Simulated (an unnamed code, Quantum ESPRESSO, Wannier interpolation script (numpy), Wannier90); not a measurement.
# MnSi: Hall response at cheaper and tighter settings

Aim: repeat the whole chain for MnSi with tighter settings, and see what each step buys.

Main program and level: unnamed code; PBE, plane waves, spinors with spin–orbit coupling; Wannier interpolation.

This is a report of a sequence of runs, with most program output left out.

The database entry behind the starting cell differs from later determinations by our own check (0.1 to 0.3 % short, probably kX units), so it need not match the best structure at ambient conditions.

**1. Set-up**

Symmetry: P2_13, No. 198, cubic system. Conventional cell: a = 4.548 Å, b = 4.548 Å, c = 4.548 Å, α = 90.00°, β = 90.00°, γ = 90.00°. Nearest to Mn lie 7 Si at 2.30 to 2.53 Å. Nearest to Si lie 7 Mn at 2.30 to 2.53 Å. Farther neighbours are not listed.

Coordinates:

```cif
data_structure
_symmetry_space_group_name_H-M 'P 1'
_symmetry_Int_Tables_number 1
_cell_length_a 4.5480
_cell_length_b 4.5480
_cell_length_c 4.5480
_cell_angle_alpha 90.000
_cell_angle_beta 90.000
_cell_angle_gamma 90.000
_cell_volume 94.07
loop_
_atom_site_label
_atom_site_type_symbol
_atom_site_fract_x
_atom_site_fract_y
_atom_site_fract_z
_atom_site_occupancy
Mn1 Mn 0.13800 0.13800 0.13800 1
Mn2 Mn 0.36200 0.86200 0.63800 1
Mn3 Mn 0.63800 0.36200 0.86200 1
Mn4 Mn 0.86200 0.63800 0.36200 1
Si5 Si 0.84600 0.84600 0.84600 1
Si6 Si 0.65400 0.15400 0.34600 1
Si7 Si 0.34600 0.65400 0.15400 1
Si8 Si 0.15400 0.34600 0.65400 1
```

The cell is taken from the Crystallography Open Database. 

**2. SCF on spinors, the unnamed code**

Without spin–orbit coupling the anomalous Hall conductivity of a collinear magnet vanishes, so the run uses two-component states. It also sets the energy scale for the windows of the Wannier step. With the coupling on, the direction of the moments lowers the symmetry and decides which components may be finite. A path through the zone is solved too, as a test for the model.

Starting order: parallel moments, majority spin along (0.00, 0.00, 1.00).

The input, input.yaml:

```yaml
crystal:
  lattice:
    - [4.548, 0.0, 0.0]
    - [0.0, 4.548, 0.0]
    - [0.0, 0.0, 4.548]
  atoms:
    - { symbol: Mn, position: [0.138, 0.138, 0.138], spin: 3.5, spin_axis: [0.0, 0.0, 1.0] }
    - { symbol: Mn, position: [0.362, 0.862, 0.638], spin: 3.5, spin_axis: [0.0, 0.0, 1.0] }
    - { symbol: Mn, position: [0.638, 0.362, 0.862], spin: 3.5, spin_axis: [0.0, 0.0, 1.0] }
    - { symbol: Mn, position: [0.862, 0.638, 0.362], spin: 3.5, spin_axis: [0.0, 0.0, 1.0] }
    - { symbol: Si, position: [0.846, 0.846, 0.846] }
    - { symbol: Si, position: [0.654, 0.154, 0.346] }
    - { symbol: Si, position: [0.346, 0.654, 0.154] }
    - { symbol: Si, position: [0.154, 0.346, 0.654] }
kpoints:
  mp_grid: { grid: [4, 4, 4] }
  band_path:
    path:
      - [0.0, 0.0, 0.0]
      - [0.0, 0.5, 0.0]
      - [0.5, 0.5, 0.0]
      - [0.0, 0.0, 0.0]
      - [0.5, 0.5, 0.5]
      - [0.0, 0.5, 0.0]
    npoints: 15
scf:
  occupations: { method: fermi_dirac, width: 0.05 }
  n_extra_bands: 62
  max_iter: 120
  lower_state_search: "off"
hamiltonian:
  xc: pbe
  pseudopotentials: { kind: nc_fr }
magnetization:
  noncollinear: true
  spin_orbit: true
basis:
  ecutwfc: 910.0
output:
  write_bands: true
  eigenvalues: true
checkpoint:
  write: ck
```

Started as:

```bash
> dft run input.yaml --threads 8 --pin off --max-ram 24576MiB --backend cpu --events-out ev --progress --plain --runs-dir out
```

It took 4 min on 8 threads of Arm Neoverse V1, shared host; peak memory 5.3 GiB; 32 min of CPU time.

This step gave:

* Fermi energy: 15.85 eV
* magnetization: 4.152 μB

The largest moment ends at 1.0 μB, far under the largest typed one.

The cutoff lies under the one recommended for these potentials, to save time; total energies need not be converged at it.

**3. The Wannier set**

The dense sums are done on a tight-binding model made from this coarse mesh. The frozen window covers the Fermi energy, where the model has to be best; the outer window reaches high to give the trial orbitals states to project on.

Trial orbitals: Mn 4s, Mn 4p, Mn 3d, Si 3s and Si 3p (104 spinor functions). The windows are counted from the Fermi energy of the run before: outer to 48.0 eV above it, frozen to 2.0 eV.

input.yaml, the sections that differ from step 2:

```yaml
kpoints:
  mp_grid: { grid: [4, 4, 4] }
checkpoint:
  read: ck
  post_process_only: true
output:
  wannier:
    kmesh: [3, 3, 3]
    projections:
      - { species: Mn, l: s, shell: 4 }
      - { species: Mn, l: p, shell: 4 }
      - { species: Mn, l: d, shell: 3 }
      - { species: Si, l: s, shell: 3 }
      - { species: Si, l: p, shell: 3 }
    seedname: w
    disentanglement:
      window: [2.79, 63.85]
      frozen_window: [2.79, 17.85]
      conv_tol: 1.0e-07
      mix: 1.0
    minimise: true
    stability_check: false
    conv_tol: 1.0e-05
    max_iter: 1500
    write_tb: true
    ahc: { kmesh: [12, 12, 12], sigma_tolerance_s_per_cm: 25.0 }
# crystal, scf, hamiltonian, magnetization, basis: as in step 2
```

Run time: 14 min. Hardware: 8 threads; peak memory 10 GiB; 1.8 h of CPU time.

Numbers from this step:

```yaml
gauge_invariant_spread: 61.59 Å²
total_spread: 65.24 Å²
line_searches_of_the_spread: 836
subspace_iterations: 909
```

**4. Sums over the zone**

Now the model is summed over the zone. Several meshes show the convergence; the finer ones use the symmetry of the state to skip equivalent points.

A script picks the subspace from the projections, lowers the spread by a short descent, and takes spin and orbital operators from the orthonormalised projections. Pairs of states closer than 0.02 eV are damped in the spin and orbital sums (the key broadening serves the optics alone). Meshes are rounded to multiples of the Wannier mesh, and the results are averaged over the point group, which imposes its zeros and equalities. The tops of the windows are set anew from the energies on the Wannier mesh. The key l_leaves_out drops the listed p shells from the orbital operator. Vectors are given as (σ_yz, σ_zx, σ_xy). The axis is that of the majority spin, which the programs print as a positive magnetization (up less down electrons); the magnetic moment of electrons points against their spin, so papers that count along it give the other sign.

The input, berry.in:

```
seed = w
model = projections
fermi_energy = 15.84561
temperature = 300
threads = 8
electrons = 44
moments = 0.001 0.002 1.039  -0.001 -0.002 1.039  -0.001 0.002 1.039  0.001 -0.002 1.039  -0.000 0.000 -0.013  0.000 -0.000 -0.013  0.000 0.000 -0.013  -0.000 -0.000 -0.013
meshes = 15 15 15  30 30 30  45 45 45
reduce_mesh = true
outer_window = 2.79 63.75
frozen_window = 2.79 17.85
subspace_iterations = 15
spread_steps = 150
start = atomic
l_leaves_out = 5 6 7 8  # p shells of the metals
broadening = 0.1
plane = -0.5 -0.0 -0.5  1 0 0  0 0 1
plane_points = 61
node_window = 0.2
node_mesh = 10
tight_binding_limit = true
bands_file = bands.tsv
path = 0 0 0  0 0.5 0  0.5 0.5 0  0 0 0  0.5 0.5 0.5  0 0.5 0
check_window = 1.5
```

Started as:

```bash
> python berry.py berry.in
```

It took 8.8 min on 8 threads; peak memory 1.4 GiB.

Counting electrons on the dense mesh moves the Fermi energy by -35 meV from the typed one; the mesh and smearing of the self-consistent run and the miss of the model all enter. All sums of the script use the moved value.

The model follows the run's bands within 1.5 eV of the Fermi energy to 18 meV r.m.s. and 102 meV at worst, inside the 50 and 400 meV that were set as limits.

On the meshes from coarse to fine the Hall conductivity along the spin axis at 300 K reads -241, -195 and -179 S/cm. The last step changes it by about 9 %.

On the meshes from coarse to fine the spin Hall component z:xy at 300 K reads -98, -86 and -86 (hbar/e) S/cm. The last step changes it by under 1 %.

T = 300 K, mesh [45, 45, 45]. Table of anomalous Hall conductivity, xy by shift of the Fermi energy, zero at the neutral filling:

shift of the Fermi energy (eV), anomalous Hall conductivity, xy (S/cm) and a bar from the least value:
```
    -1.50       -196 #########
    -1.35        234 ############################
    -1.20        287 ##############################
    -1.05         55 ####################
    -0.95       -191 ##########
    -0.80       -144 ############
    -0.65       -106 #############
    -0.50       -419 
    -0.35       -248 #######
    -0.20       -207 #########
    -0.05       -196 #########
     0.00       -179 ##########
     0.05       -175 ##########
     0.20         -5 ##################
     0.35         40 ####################
     0.50         39 ###################
     0.65        -30 #################
     0.80         20 ###################
     0.95         10 ##################
     1.05         12 ##################
     1.20       -103 #############
     1.35       -130 ############
     1.50        -25 #################
```

T = 300 K, mesh [45, 45, 45]. The spin Hall conductivity, z:xy by shift of the Fermi energy, zero at the neutral filling:

| shift of the Fermi energy (eV) | spin Hall conductivity, z:xy ((hbar/e) S/cm) |
| --- | --- |
| -1.50 | -213 |
| -1.40 | -291 |
| -1.35 | -229 |
| -1.25 | -155 |
| -1.20 | -143 |
| -1.10 | -83.5 |
| -1.00 | -38.2 |
| -0.95 | -11.5 |
| -0.85 | -14 |
| -0.75 | -10.4 |
| -0.70 | -61.5 |
| -0.60 | -111 |
| -0.55 | -161 |
| -0.45 | -170 |
| -0.35 | -122 |
| -0.30 | -108 |
| -0.20 | -86.2 |
| -0.10 | -94.2 |
| -0.05 | -93.4 |
| 0.00 | -86.3 |
| 0.05 | -79.9 |
| 0.10 | -68 |
| 0.20 | 0.6 |
| 0.30 | 29.6 |
| 0.35 | 28.9 |
| 0.45 | 16.5 |
| 0.55 | 11.7 |
| 0.60 | 9.3 |
| 0.70 | 26 |
| 0.75 | 29.6 |
| 0.85 | 23.9 |
| 0.95 | 17.5 |
| 1.00 | 12.4 |
| 1.10 | 20.8 |
| 1.20 | 22.1 |
| 1.25 | 25.4 |
| 1.35 | 42.5 |
| 1.40 | 25.5 |
| 1.50 | 18.3 |

**5. SCF on spinors, the unnamed code**

The chain is run anew with the cutoff, the self-consistent mesh and the top of the frozen window raised together, so their effects aren't told apart.

Starting order: parallel moments, majority spin along (0.00, 0.00, 1.00).

input.yaml, the sections that differ from step 3:

```yaml
kpoints:
  mp_grid: { grid: [5, 5, 5] }
  band_path:
    path:
      - [0.0, 0.0, 0.0]
      - [0.0, 0.5, 0.0]
      - [0.5, 0.5, 0.0]
      - [0.0, 0.0, 0.0]
      - [0.5, 0.5, 0.5]
      - [0.0, 0.5, 0.0]
    npoints: 15
basis:
  ecutwfc: 1040.0
output:
  write_bands: true
  eigenvalues: true
checkpoint:
  write: ck
# crystal, scf, hamiltonian, magnetization: as in step 3
```

Started as:

```bash
> dft run input.yaml --threads 8 --pin off --max-ram 24576MiB --backend cpu --events-out ev --progress --plain --runs-dir out
```

Wall time 5.7 min (8 threads); peak memory 6.2 GiB.

This step gave:

```yaml
fermi_energy: 15.76 eV
magnetization: 3.984 μB
```

The largest moment ends at 1.00 μB, far under the largest typed one.

Against the run before, the free energy moves by -254 meV an atom.

**6. Wannier functions**

The Wannier step is made anew for this run.

Trial orbitals: Mn 4s, Mn 4p, Mn 3d, Si 3s and Si 3p (104 spinor functions). The windows are counted from the Fermi energy of the run before: outer to 48.0 eV above it, frozen to 3.0 eV.

input.yaml, the sections that differ from step 5:

```yaml
kpoints:
  mp_grid: { grid: [5, 5, 5] }
checkpoint:
  read: ck
  post_process_only: true
output:
  wannier:
    kmesh: [3, 3, 3]
    projections:
      - { species: Mn, l: s, shell: 4 }
      - { species: Mn, l: p, shell: 4 }
      - { species: Mn, l: d, shell: 3 }
      - { species: Si, l: s, shell: 3 }
      - { species: Si, l: p, shell: 3 }
    seedname: w
    disentanglement:
      window: [2.79, 63.76]
      frozen_window: [2.79, 18.76]
      conv_tol: 1.0e-07
      mix: 1.0
    minimise: true
    stability_check: false
    conv_tol: 1.0e-05
    max_iter: 1500
    write_tb: true
    ahc: { kmesh: [12, 12, 12], sigma_tolerance_s_per_cm: 10.0 }
# crystal, scf, hamiltonian, magnetization, basis: as in step 5
```

Run time: 16 min. Hardware: 8 threads; peak memory 11 GiB.

Read from the output:

```yaml
gauge_invariant_spread: 64.33 Å²
total_spread: 68.52 Å²
line_searches_of_the_spread: 1172
subspace_iterations: 817
```

**7. Sums over the zone**

The script again builds its own model from the overlaps and sums it.

The input, berry.in:

```
seed = w
model = projections
fermi_energy = 15.76235
temperature = 300
threads = 8
electrons = 44
moments = 0.001 0.001 0.997  -0.001 -0.001 0.997  -0.001 0.001 0.997  0.001 -0.001 0.997  -0.000 0.000 -0.013  0.000 -0.000 -0.013  0.000 0.000 -0.013  -0.000 -0.000 -0.013
meshes = 15 15 15  30 30 30  45 45 45
reduce_mesh = true
outer_window = 2.79 63.69
frozen_window = 2.79 18.76
subspace_iterations = 15
spread_steps = 150
start = atomic
broadening = 0.05
plane = -0.5 -0.5 -0.0  1 0 0  0 1 0
plane_points = 61
node_window = 0.2
node_mesh = 10
tight_binding_limit = true
bands_file = bands.tsv
path = 0 0 0  0 0.5 0  0.5 0.5 0  0 0 0  0.5 0.5 0.5  0 0.5 0
check_window = 1.5
```

Started as:

```bash
> python berry.py berry.in
```

Wall time 8.8 min (8 threads); peak memory 1.4 GiB; 42 min of CPU time.

Counting electrons on the dense mesh moves the Fermi energy by +24 meV from the typed one; the mesh and smearing of the self-consistent run and the miss of the model all enter. All sums of the script use the moved value.

The model follows the run's bands within 1.5 eV of the Fermi energy to 18 meV r.m.s. and 115 meV at worst, inside the 50 and 400 meV that were set as limits.

On the meshes from coarse to fine the Hall conductivity along the spin axis at 300 K reads -186, -184 and -189 S/cm. The last step changes it by about 2 %, so at the Fermi energy the sum has settled for this model.

On the meshes from coarse to fine the spin Hall component z:xy at 300 K reads -90, -84 and -87 (hbar/e) S/cm. The last step changes it by about 3 %.

**8. Side by side**

| run | Hall conductivity along the spin axis (S/cm) | spin Hall conductivity ((hbar/e) S/cm) | miss along the path near the Fermi energy, r.m.s. (eV) | core-minutes |
| --- | --- | --- | --- | --- |
| 910 eV, SCF 4×4×4, Wannier 3×3×3 | -179 | -86 | 0.0181 | 217 |
| 1040 eV, SCF 5×5×5, Wannier 3×3×3 | -189 | -87 | 0.0180 | 245 |

The runs together. The anomalous Hall conductivity by shift of the Fermi energy, zero at the neutral filling:

| shift of the Fermi energy (eV) | 910 eV, SCF 4×4×4, Wannier 3×3×3 (S/cm) | 1040 eV, SCF 5×5×5, Wannier 3×3×3 (S/cm) |
| --- | --- | --- |
| -1.50 | -196 | 14.9 |
| -1.40 | -11.1 | 82.5 |
| -1.35 | 234 | 236 |
| -1.25 | 238 | 269 |
| -1.20 | 287 | 277 |
| -1.10 | 235 | 282 |
| -1.00 | -93.2 | 15.9 |
| -0.95 | -191 | -119 |
| -0.85 | -170 | -155 |
| -0.75 | -29.6 | -112 |
| -0.70 | -27.2 | -136 |
| -0.60 | -152 | -244 |
| -0.55 | -320 | -323 |
| -0.45 | -344 | -386 |
| -0.35 | -248 | -200 |
| -0.30 | -235 | -170 |
| -0.20 | -207 | -192 |
| -0.10 | -205 | -226 |
| -0.05 | -196 | -234 |
| 0.00 | -179 | -189 |
| 0.05 | -175 | -141 |
| 0.10 | -161 | -94 |
| 0.20 | -5.1 | 56 |
| 0.30 | 40.4 | -0.5 |
| 0.35 | 40.3 | 18.7 |
| 0.45 | 27.5 | 69.8 |
| 0.55 | 23.7 | 45.3 |
| 0.60 | -25.7 | 22.4 |
| 0.70 | 8.9 | 23.6 |
| 0.75 | 26.2 | 12.6 |
| 0.85 | 15.5 | 46 |
| 0.95 | 10.4 | 34 |
| 1.00 | 23.7 | 30.4 |
| 1.10 | 1.1 | 33.7 |
| 1.20 | -103 | -68.8 |
| 1.25 | -142 | -118 |
| 1.35 | -130 | -50.2 |
| 1.40 | -59.9 | -29.3 |
| 1.50 | -25 | -14.2 |

**9. Outcome**

| Property | Result |
| --- | --- |
| Hall conductivity along the spin axis, 910 eV, SCF 4×4×4, Wannier 3×3×3 | -179 S/cm |
| Hall conductivity along the spin axis, 1040 eV, SCF 5×5×5, Wannier 3×3×3 | -189 S/cm |

**Reading.** From the first to the last of the runs compared the Hall conductivity along the spin axis goes from -179 to -189 S/cm, at 1.1 times the cost; the last two runs differ by about 10, less than the last mesh step of their own sums (16), so at the Fermi energy no effect of these settings is shown. The key l_leaves_out is set in some of the runs alone, so the orbital Hall values in their logs rest on different operators. The spin Hall value goes -86 → -87. Even the last cutoff lies under the one recommended for the potentials. The net moment goes 4.15 → 3.98 μB, and the miss along the path 18 → 18 meV. Only the intrinsic part is computed; wherever there are carriers, scattering adds side-jump and skew parts of either sign. The moments ended far under the typed ones, so the state and its Hall response may hang strongly on the settings.

[Logs and program files are shortened in this print: banners, set-up blocks, solver, clock and traceback lines can be left out without a mark of their own.]

[Logs are printed without paths, hosts, clocks, repeated set-up lines and the standing remarks that a program may print on its own settings, such as how far it seeks lower states.]

[Hosts, paths, dates, database ids (printed as entryN), source tags and the programs' standing remarks are cut or masked in the printed files.]

[Where a cell is said to come from a database of computed structures, the database is the Materials Project.]

[Lattice constants of own cells that a recipe calls measured were typed without a cited source.]

[This study's Quantum ESPRESSO runs used version 7.5.]
